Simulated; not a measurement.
# Li6MgBr8 (Fm-3m): Li_i (6-fold void), q = −1

One charge state (−1) of a self-interstitial in Li6MgBr8 (Fm-3m), run in a cell of 60 host atoms with 1 Li put in.

Main program and level: unnamed code; plane-wave PAW DFT, PBEsol; relaxation and single points of a defect supercell at fixed charge in a uniform background.

### 1. The starting structure

The cell holds 61 atoms: 25 Li, 4 Mg and 32 Br. Its edges and angles: a = 10.847 Å, b = 10.847 Å, c = 10.847 Å, α = 90.0°, β = 90.0°, γ = 90.0°. It derives from Li6MgBr8 (space group Fm-3m). Nearest the centre at fractional (0.500, 0.500, 0.500): Li61 at 0.00 Å, Br60 at 2.77 Å, Br44 at 2.77 Å, Br52 at 2.77 Å, Br39 at 2.77 Å, Br46 at 2.77 Å, Br56 at 2.77 Å, Li16 at 3.84 Å. The cell carries charge −1.

The host's dielectric constants go in as inputs: 3.52 for the electrons alone, 11.03 with the ions, from a response run on this crystal (DFPT, PBEsol) at that run's own cell.

The cell's shortest repeat is 10.8 Å.

### 2. Relaxing the atoms, PBEsol

Random displacements of about 0.05 Å break the site symmetry at the start, so that the relaxation can reach a distorted minimum if there is one. Forces are taken at one point at (¼, ¼, ¼). The cell holds 1 electron more than the neutral one, with a uniform background that keeps it neutral on the whole.

qm1.relax/input.yaml

```yaml
crystal:
  lattice:
    - [10.84714592, 0.0, 0.0]
    - [0.0, 10.84714592, 0.0]
    - [0.0, 0.0, 10.84714592]
  atoms:
    - { symbol: Li, position: [0.25, 0.0, 0.25] }
    - { symbol: Li, position: [0.25, 0.5, 0.75] }
    - { symbol: Li, position: [0.75, 0.0, 0.75] }
    - { symbol: Li, position: [0.75, 0.5, 0.25] }
    - { symbol: Li, position: [0.0, 0.25, 0.25] }
    - { symbol: Li, position: [0.0, 0.75, 0.75] }
    - { symbol: Li, position: [0.5, 0.25, 0.75] }
    - { symbol: Li, position: [0.5, 0.75, 0.25] }
    - { symbol: Li, position: [0.0, 0.25, 0.75] }
    - { symbol: Li, position: [0.0, 0.75, 0.25] }
    - { symbol: Li, position: [0.5, 0.25, 0.25] }
    - { symbol: Li, position: [0.5, 0.75, 0.75] }
    - { symbol: Li, position: [0.25, 0.0, 0.75] }
    - { symbol: Li, position: [0.25, 0.5, 0.25] }
    - { symbol: Li, position: [0.75, 0.0, 0.25] }
    - { symbol: Li, position: [0.75, 0.5, 0.75] }
    - { symbol: Li, position: [0.25, 0.25, 0.0] }
    - { symbol: Li, position: [0.25, 0.75, 0.5] }
    - { symbol: Li, position: [0.75, 0.25, 0.5] }
    - { symbol: Li, position: [0.75, 0.75, 0.0] }
    - { symbol: Li, position: [0.25, 0.25, 0.5] }
    - { symbol: Li, position: [0.25, 0.75, 0.0] }
    - { symbol: Li, position: [0.75, 0.25, 0.0] }
    - { symbol: Li, position: [0.75, 0.75, 0.5] }
    - { symbol: Mg, position: [0.0, 0.0, 0.0] }
    - { symbol: Mg, position: [0.0, 0.5, 0.5] }
    - { symbol: Mg, position: [0.5, 0.0, 0.5] }
    - { symbol: Mg, position: [0.5, 0.5, 0.0] }
    - { symbol: Br, position: [0.25, 0.25, 0.25] }
    - { symbol: Br, position: [0.25, 0.75, 0.75] }
    - { symbol: Br, position: [0.75, 0.25, 0.75] }
    - { symbol: Br, position: [0.75, 0.75, 0.25] }
    - { symbol: Br, position: [0.25, 0.25, 0.75] }
    - { symbol: Br, position: [0.25, 0.75, 0.25] }
    - { symbol: Br, position: [0.75, 0.25, 0.25] }
    - { symbol: Br, position: [0.75, 0.75, 0.75] }
    - { symbol: Br, position: [0.0, 0.24494824, 0.0] }
    - { symbol: Br, position: [0.0, 0.74494824, 0.5] }
    - { symbol: Br, position: [0.5, 0.24494824, 0.5] }
    - { symbol: Br, position: [0.5, 0.74494824, 0.0] }
    - { symbol: Br, position: [0.25505176, 0.0, 0.5] }
    - { symbol: Br, position: [0.25505176, 0.5, 0.0] }
    - { symbol: Br, position: [0.75505176, 0.0, 0.0] }
    - { symbol: Br, position: [0.75505176, 0.5, 0.5] }
    - { symbol: Br, position: [0.24494824, 0.0, 0.0] }
    - { symbol: Br, position: [0.24494824, 0.5, 0.5] }
    - { symbol: Br, position: [0.74494824, 0.0, 0.5] }
    - { symbol: Br, position: [0.74494824, 0.5, 0.0] }
    - { symbol: Br, position: [0.0, 0.0, 0.75505176] }
    - { symbol: Br, position: [0.0, 0.5, 0.25505176] }
    - { symbol: Br, position: [0.5, 0.0, 0.25505176] }
    - { symbol: Br, position: [0.5, 0.5, 0.75505176] }
    - { symbol: Br, position: [0.0, 0.0, 0.24494824] }
    - { symbol: Br, position: [0.0, 0.5, 0.74494824] }
    - { symbol: Br, position: [0.5, 0.0, 0.74494824] }
    - { symbol: Br, position: [0.5, 0.5, 0.24494824] }
    - { symbol: Br, position: [0.0, 0.25505176, 0.5] }
    - { symbol: Br, position: [0.0, 0.75505176, 0.0] }
    - { symbol: Br, position: [0.5, 0.25505176, 0.0] }
    - { symbol: Br, position: [0.5, 0.75505176, 0.5] }
  supercell: [1, 1, 1]
  defects: [{ interstitial: { symbol: Li, position: [0.5, 0.5, 0.5] } }]
total_charge: -1
basis:
  ecutwfc: 420
  xc_grid: 2
hamiltonian:
  xc: pbesol
kpoints:
  mp_grid: { grid: [1, 1, 1], shift: [0.25, 0.25, 0.25] }
scf:
  occupations: { method: fixed }
  max_iter: 100
output:
  forces: true
  charged_corrections: { epsilon: 3.52, static_epsilon: 11.03 }
relax:
  f_tol: 0.02
  max_steps: 80
  random_displacement: { amplitude: 0.05, seed: 7703 }
checkpoint:
  write: "../qm1.relax.run"
  compress: false
  write_wavefunctions: true
  write_every: 100000
```

On the command line:

```console
> dft run input.yaml --threads 4 --pin off --max-ram 7536MiB --backend cpu --events-out ev --progress --plain --runs-dir out
```

Numbers of over 12 decimals in the logs are rounded to 6 here.

Log:

```text
[... repeated set-up lines and file paths are left out, and long positions are rounded to six places ...]
Engine: dft, x86_64-unknown-linux-gnu
Pseudopotentials: kind: paw
Pseudopotential: Li, paw, valence charge 3, recommended cutoff 420 eV (normal), Li.paw
Pseudopotential: Mg, paw, valence charge 10, recommended cutoff 420 eV (normal), Mg.paw
Pseudopotential: Br, paw, valence charge 7, recommended cutoff 420 eV (normal), Br.paw
Functional definition: PBEsol
  exchange = pbesol_x
  correlation = pbesol_c
Crystal: 61 atoms, lattice volume = 1276.281 Å³
Basis set: ecut = 420 eV, 24885 PW (Γ), exchange–correlation on 150×150×150 points (8 copies of the dense FFT grid, shifted against one another)
Bands: 231, of which v1, the nominal top of the filled ones, is band 170 counted from 1 (169 counted from 0)
Symmetry: 1 space group operations
k-points: 1
Non-local potential: Li, projectors of the file, l = 0: 3, l = 1: 2, l = 2: 1
Non-local potential: Mg, projectors of the file, l = 0: 3, l = 1: 2, l = 2: 1
Non-local potential: Br, projectors of the file, l = 0: 2, l = 1: 2, l = 2: 2
PAW form: soft (Blöchl's): semilocal exchange-correlation on the pseudo side does not see the compensation charge
PAW frozen core: Mg, regenerated for the run's functional, and the local potential with it (the file was generated under x = pbe(κ = 0.804, μ = 0.219515), c = pbe(β = 0.066725))
PAW frozen core: Br, regenerated for the run's functional, and the local potential with it (the file was generated under x = pbe(κ = 0.804, μ = 0.219515), c = pbe(β = 0.066725))
PAW one-centre angular grid: Li, 110 points (default); XC on 64 Gauss nodes
PAW one-centre angular grid: Mg, 110 points (default); XC on 64 Gauss nodes
PAW one-centre angular grid: Br, 110 points (default); XC on 64 Gauss nodes
Initial density: superposition of atomic densities (neutral atoms scaled as one to the charged cell's electrons: chi_scale 0, normalization atom), corrected by the library's trained network
Initial wavefunctions: pseudopotential atomic-orbital guess
Functional: x = pbesol(κ = 0.804, μ = 0.123457), c = pbesol(β = 0.046)
SCF iter   1: F=—  HF=-100374.331621 eV  |F-HF|=—  |Δ(HF+E_count)|=         —  Δρ=5.49e-3  dr2=8.04e-1  ethr=1.77e-3  ⟨swp⟩=7.0  Hψ=931  notcnv=0  defer=57
preconditioner: auto → Resta (q_TF=auto, 2.189 Å⁻¹)  ε∞=3.5  [insulator: Δε(μ)=0.598 eV  Ē_g=9.168 eV  n_scr=250 (ndim 8)  ℏωp=14.5 eV  f_vac=0.005  ε∞_Penn≈3.5]
SCF iter   2: F=—  HF=-100374.152162 eV  |F-HF|=—  |Δ(HF+E_count)|=   1.79e-1  Δρ=2.77e-3  dr2=1.90e-1  ethr=2.36e-4  ⟨swp⟩=4.0  Hψ=244  notcnv=0  defer=59
SCF iter   3: F=—  HF=-100374.116038 eV  |F-HF|=—  |Δ(HF+E_count)|=   3.61e-2  Δρ=6.47e-4  dr2=7.73e-3  ethr=5.59e-5  ⟨swp⟩=4.0  Hψ=306  notcnv=0  defer=59
SCF iter   4: F=—  HF=-100374.115827 eV  |F-HF|=—  |Δ(HF+E_count)|=   2.11e-4  Δρ=1.79e-4  dr2=1.19e-3  ethr=2.27e-6  ⟨swp⟩=2.0  Hψ=330  notcnv=0  defer=59
SCF iter   5: F=—  HF=-100374.115952 eV  |F-HF|=—  |Δ(HF+E_count)|=   1.25e-4  Δρ=5.78e-5  dr2=1.13e-4  ethr=3.51e-7  ⟨swp⟩=3.0  Hψ=313  notcnv=0  defer=59
SCF iter   6: F=—  HF=-100374.116007 eV  |F-HF|=—  |Δ(HF+E_count)|=   5.50e-5  Δρ=2.24e-5  dr2=1.94e-5  ethr=3.32e-8  ⟨swp⟩=3.0  Hψ=272  notcnv=0  defer=59
SCF iter   7: F=-100374.116015 eV  HF=-100374.116014 eV  |F-HF|=5.90e-7  |Δ(HF+E_count)|=   7.84e-6  Δρ=6.40e-6  dr2=1.44e-6  ethr=2.94e-9  ⟨swp⟩=6.0  Hψ=674  notcnv=0
SCF 1 converged in 7 iterations: F = -100374.116015 eV  dr2 = 1.44e-6
  greatest PAW one-centre occupation: 1.000 electrons in one spin orbital (limit 2), on the Mg atom at site 26 (counted from 0), in its partial waves of l = 0
relax step   1: F+E_penalty+E_count = -100374.11601501 eV  Δ(F+E_penalty+E_count) = +0.000e0 eV  max|allowed force component| = 4.096e-1 eV/Å  Δτ_max = 0.0000 Å  (7 SCF iters, dr2 threshold 1.00e-5 eV, accepted)
[... the SCF cycles and remarks between the steps are left out from here to the last step ...]
relax step   2: F+E_penalty+E_count = -100374.34929409 eV  Δ(F+E_penalty+E_count) = -2.333e-1 eV  max|allowed force component| = 2.771e-1 eV/Å  Δτ_max = 0.1966 Å  (6 SCF iters, dr2 threshold 1.05e-5 eV, accepted)
relax step   3: F+E_penalty+E_count = -100374.51829140 eV  Δ(F+E_penalty+E_count) = -1.690e-1 eV  max|allowed force component| = 8.148e-2 eV/Å  Δτ_max = 0.1549 Å  (7 SCF iters, dr2 threshold 4.80e-6 eV, accepted)
relax step   4: F+E_penalty+E_count = -100374.53199194 eV  Δ(F+E_penalty+E_count) = -1.370e-2 eV  max|allowed force component| = 5.754e-2 eV/Å  Δτ_max = 0.0593 Å  (6 SCF iters, dr2 threshold 5.74e-7 eV, accepted)
relax step   5: F+E_penalty+E_count = -100374.53976728 eV  Δ(F+E_penalty+E_count) = -7.775e-3 eV  max|allowed force component| = 1.028e-2 eV/Å  Δτ_max = 0.0232 Å  (7 SCF iters, accepted)
relax step   6: F+E_penalty+E_count = -100374.54014463 eV  Δ(F+E_penalty+E_count) = -3.774e-4 eV  max|allowed force component| = 9.027e-3 eV/Å  Δτ_max = 0.0049 Å  (6 SCF iters, accepted)
relax step   7: F+E_penalty+E_count = -100374.54041299 eV  Δ(F+E_penalty+E_count) = -2.684e-4 eV  max|allowed force component| = 8.704e-3 eV/Å  Δτ_max = 0.0046 Å  (6 SCF iters, accepted)
relax step   8: F+E_penalty+E_count = -100374.54291859 eV  Δ(F+E_penalty+E_count) = -2.506e-3 eV  max|allowed force component| = 3.030e-2 eV/Å  Δτ_max = 0.0394 Å  (7 SCF iters, accepted)
relax step   9: F+E_penalty+E_count = -100374.55118786 eV  Δ(F+E_penalty+E_count) = -8.269e-3 eV  max|allowed force component| = 6.457e-2 eV/Å  Δτ_max = 0.0528 Å  (6 SCF iters, dr2 threshold 8.53e-7 eV, accepted)
relax step  10: F+E_penalty+E_count = -100374.59472314 eV  Δ(F+E_penalty+E_count) = -4.354e-2 eV  max|allowed force component| = 1.541e-1 eV/Å  Δτ_max = 0.1258 Å  (6 SCF iters, dr2 threshold 4.17e-6 eV, accepted)
relax step  11: F+E_penalty+E_count = -100374.69534374 eV  Δ(F+E_penalty+E_count) = -1.006e-1 eV  max|allowed force component| = 1.316e-1 eV/Å  Δτ_max = 0.1936 Å  (6 SCF iters, dr2 threshold 2.38e-5 eV, accepted)
relax step  12: F+E_penalty+E_count = -100374.74973281 eV  Δ(F+E_penalty+E_count) = -5.439e-2 eV  max|allowed force component| = 2.184e-1 eV/Å  Δτ_max = 0.1952 Å  (5 SCF iters, dr2 threshold 1.26e-5 eV, accepted)
relax step  13: F+E_penalty+E_count = -100374.87411738 eV  Δ(F+E_penalty+E_count) = -1.244e-1 eV  max|allowed force component| = 1.168e-1 eV/Å  Δτ_max = 0.2000 Å  (5 SCF iters, dr2 threshold 3.48e-5 eV, accepted)
relax step  14: F+E_penalty+E_count = -100374.94073249 eV  Δ(F+E_penalty+E_count) = -6.662e-2 eV  max|allowed force component| = 1.157e-1 eV/Å  Δτ_max = 0.1960 Å  (6 SCF iters, dr2 threshold 3.90e-6 eV, accepted)
relax step  15: F+E_penalty+E_count = -100374.95572987 eV  Δ(F+E_penalty+E_count) = -1.500e-2 eV  max|allowed force component| = 1.706e-1 eV/Å  Δτ_max = 0.1551 Å  (6 SCF iters, dr2 threshold 3.83e-6 eV, accepted)
relax step  16: F+E_penalty+E_count = -100374.98070643 eV  Δ(F+E_penalty+E_count) = -2.498e-2 eV  max|allowed force component| = 1.179e-1 eV/Å  Δτ_max = 0.0950 Å  (5 SCF iters, dr2 threshold 2.86e-5 eV, accepted)
relax step  17: F+E_penalty+E_count = -100375.00362015 eV  Δ(F+E_penalty+E_count) = -2.291e-2 eV  max|allowed force component| = 5.969e-2 eV/Å  Δτ_max = 0.1745 Å  (5 SCF iters, dr2 threshold 6.64e-6 eV, accepted)
relax step  18: F+E_penalty+E_count = -100375.00823980 eV  Δ(F+E_penalty+E_count) = -4.620e-3 eV  max|allowed force component| = 3.260e-2 eV/Å  Δτ_max = 0.0472 Å  (5 SCF iters, dr2 threshold 9.13e-7 eV, accepted)
SCF iter   1: F=—  HF=-100375.009896 eV  |F-HF|=—  |Δ(HF+E_count)|=         —  Δρ=2.81e-4  dr2=1.07e-3  ethr=4.25e-6  ⟨swp⟩=5.0  Hψ=428  notcnv=0  defer=59
SCF iter   2: F=—  HF=-100375.009732 eV  |F-HF|=—  |Δ(HF+E_count)|=   1.64e-4  Δρ=1.42e-4  dr2=2.25e-4  ethr=3.14e-7  ⟨swp⟩=2.0  Hψ=371  notcnv=0  defer=59
SCF iter   3: F=—  HF=-100375.009704 eV  |F-HF|=—  |Δ(HF+E_count)|=   2.80e-5  Δρ=2.06e-5  dr2=7.56e-6  ethr=6.62e-8  ⟨swp⟩=2.0  Hψ=344  notcnv=0  defer=59
SCF iter   4: F=—  HF=-100375.008453 eV  |F-HF|=—  |Δ(HF+E_count)|=   1.25e-3  Δρ=6.57e-6  dr2=7.16e-7  ethr=2.22e-9  ⟨swp⟩=2.0  Hψ=347  notcnv=0  defer=54
SCF iter   5: F=-100375.008453 eV  HF=-100375.008453 eV  |F-HF|=4.73e-9  |Δ(HF+E_count)|=   3.60e-7  Δρ=1.52e-6  dr2=4.07e-8  ethr=2.94e-11  ⟨swp⟩=5.0  Hψ=804  notcnv=0
SCF 19 converged in 5 iterations: F = -100375.008453 eV  dr2 = 4.07e-8
relax step  19: F+E_penalty+E_count = -100375.00845319 eV  Δ(F+E_penalty+E_count) = -2.134e-4 eV  max|allowed force component| = 1.670e-2 eV/Å  Δτ_max = 0.0140 Å  (5 SCF iters, accepted)
NSCF: frozen V_eff on 1 k-points
the band table was solved once a step of the walk had ended and its energy, with any forces and stress, was formed, with the checks that follow a solve (1248 applications of the Hamiltonian). They found nothing against the state; [...]
SCF converged after 5 iterations
Free energy (F): -100375.008453 eV
Harris-Foulkes:  -100375.008453 eV  (|F-HF|=4.73e-9)
Internal energy: -100375.008453 eV  (E = F + TS)
E sigma→0 (E₀):  -100375.008453 eV
Fermi energy:    6.228263 eV
--- Per-component energies (eV) ---
  E_band       = -4009.296171
  E_kinetic    = 5157.494962
  E_local      = -16837.685367  (includes V_loc(G=0)·N_el)
  E_nonlocal   = 1823.056296
  E_hartree    = 5243.163071
  E_xc         = -8784.378372
  E_vxc        = -3861.601432  (∫ρ·V_xc dr)
  E_paw        = -72107.777566  (= ΣΔE_a)
  E_vpaw       = -776.887430  (= ΣTr[D̂ρ^β])
  E_aug_tail   = 0.000387  (compensation charges beyond the density's cutoff)
  E_ewald      = -14872.069964
  E_core_change = 3.188100  (= ΣΔE_core)
  E_smearing   = -0.000000  (= −TS)
  E_closure    = -0.000000  (closes the sum)
  E_deformation_potential = -10.891250  (in the stress; not in F)
  Σ components = -100375.008453   (vs F -100375.008453, Δ=0.00e0)
--- Forces (eV/Å), atoms counted from 1 ---
  atom   1  Li     0.00087663    -0.00004847    -0.00172312
  atom   2  Li     0.00547769    -0.00342351     0.00515068
  [... 1 atom left out ...]
  atom   4  Li    -0.00380210    -0.00023435    -0.00383348
  [... 16 atoms left out ...]
  atom  21  Li     0.00144029    -0.00300241     0.00036688
  [... 17 atoms left out ...]
  atom  39  Br     0.00069063    -0.00323925     0.00020304
  [... 4 atoms left out ...]
  atom  44  Br     0.01669978     0.00004891    -0.00068487
  [... 1 atom left out ...]
  atom  46  Br    -0.01224360     0.00256023     0.00396811
  [... 5 atoms left out ...]
  atom  52  Br    -0.00030383    -0.00009407    -0.00319996
  [... 3 atoms left out ...]
  atom  56  Br     0.00140129     0.00007656     0.00028170
  [... 3 atoms left out ...]
  atom  60  Br    -0.00044751     0.00023297     0.00018310
  atom  61  Li     0.00176955     0.00158405     0.00168233
  max |Σ_I F_I| component: 3.07e-5 eV/Å
--- Charged-cell corrections in eV (Makov–Payne, q = -1.000 e, ε = 11.030) ---
  F (periodic)     = -100375.008453  (uncorrected; the corrections below are reported, never added to it)
  E_corr1          = +0.170740  (monopole, q²α_M/2εL)
  F Makov-Payne    = -100374.837713  (F + E_corr1; no measured alignment; for a localised charge, not one spread in a band: unchecked)
  no potential alignment in this run, which stands beside a crystal: run the host's input off dft write-host-input, and read the two finished runs by dft place-levels (neither reads a slab, a wire or a sheet, whose cell leaves a vacuum)
--- Band table (eV) ---
  k-point 0: bands = ["-71.3782", "-71.3736", "-71.1030", "-69.5358", [... 223 left out ...] "11.0348", "11.1047", "11.1220", "11.1977"]
--- Relaxed structure (19 steps of the walk, 19 accepted, 0 SCFs on fresh bases) ---
  F+E_penalty+E_count = -100375.00845319 eV   max|allowed force component| = 1.670e-2 eV/Å
  atoms:
    - { symbol: Li, position: [0.247394, -0.002133, 0.251514] }
    - { symbol: Li, position: [0.195198, 0.505368, 0.711312] }
    [... 1 atom left out ...]
    - { symbol: Li, position: [0.759647, 0.501524, 0.248931] }
    [... 16 atoms left out ...]
    - { symbol: Li, position: [0.246090, 0.246475, 0.499863] }
    [... 17 atoms left out ...]
    - { symbol: Br, position: [0.507044, 0.245175, 0.501250] }
    [... 4 atoms left out ...]
    - { symbol: Br, position: [0.747217, 0.499617, 0.500329] }
    [... 1 atom left out ...]
    - { symbol: Br, position: [0.296837, 0.485084, 0.485699] }
    [... 5 atoms left out ...]
    - { symbol: Br, position: [0.508225, 0.500258, 0.753100] }
    [... 3 atoms left out ...]
    - { symbol: Br, position: [0.507040, 0.500576, 0.245775] }
    [... 3 atoms left out ...]
    - { symbol: Br, position: [0.508239, 0.752392, 0.500924] }
    - { symbol: Li, position: [0.518779, 0.502858, 0.503511] }
```

It took 2.2 min on 4 threads of Intel Xeon 6975P-C (Granite Rapids), shared host; peak memory 1.9 GiB.

The steps of the relaxation:

```tsv
step	energy less that of the first step (eV)	largest force component (eV/Å)
1	0.0000	0.4096
2	-0.2333	0.2771
3	-0.4023	0.0815
4	-0.4160	0.0575
5	-0.4238	0.0103
6	-0.4241	0.0090
7	-0.4244	0.0087
8	-0.4269	0.0303
9	-0.4352	0.0646
10	-0.4787	0.1541
11	-0.5793	0.1316
12	-0.6337	0.2184
13	-0.7581	0.1168
14	-0.8247	0.1157
15	-0.8397	0.1706
16	-0.8647	0.1179
17	-0.8876	0.0597
18	-0.8922	0.0326
19	-0.8924	0.0167
```

The atoms that moved most (Å, from the sites as typed, ahead of the random displacement, the mean shift of all atoms taken out):

```tsv
atom	dx	dy	dz	length
Br54	-0.142	-0.133	0.772	0.796
Br38	-0.141	0.771	-0.133	0.795
Li6	0.002	-0.531	-0.530	0.750
Li2	-0.593	0.060	-0.425	0.732
Li18	-0.592	-0.425	0.062	0.731
Br46	0.564	-0.160	-0.161	0.608
Li61	0.205	0.033	0.033	0.210
Mg26	0.130	0.112	0.112	0.205
```

The largest force component ends at 0.0167 eV/Å, within the tolerance of 0.02 eV/Å. The energy fell by 0.89 eV, counted from the randomly displaced start.

Neighbours of Li61 at the end:

```tsv
atom	distance (Å)
Br46	2.423
Br44	2.478
Br60	2.709
Br52	2.710
Br39	2.798
Br56	2.799
Li12	3.800
Li4	3.802
Li19	3.802
Li16	3.810
Li24	3.811
```

(Part 1 of 2 ends here.)

[Logs are printed without paths, hosts, clocks, repeated set-up lines and the standing remarks that a program may print on its own settings, such as how far it seeks lower states.]

[Hosts, paths, dates, database ids (printed as entryN), source tags and the programs' standing remarks are cut or masked in the printed files.]

[A defect's name tells the site on which it was built; relaxed atoms can leave that site.]

[For some hosts the program warned that the k-mesh of the response run may be too coarse for force constants and the static dielectric constant; such warnings are not shown here.]
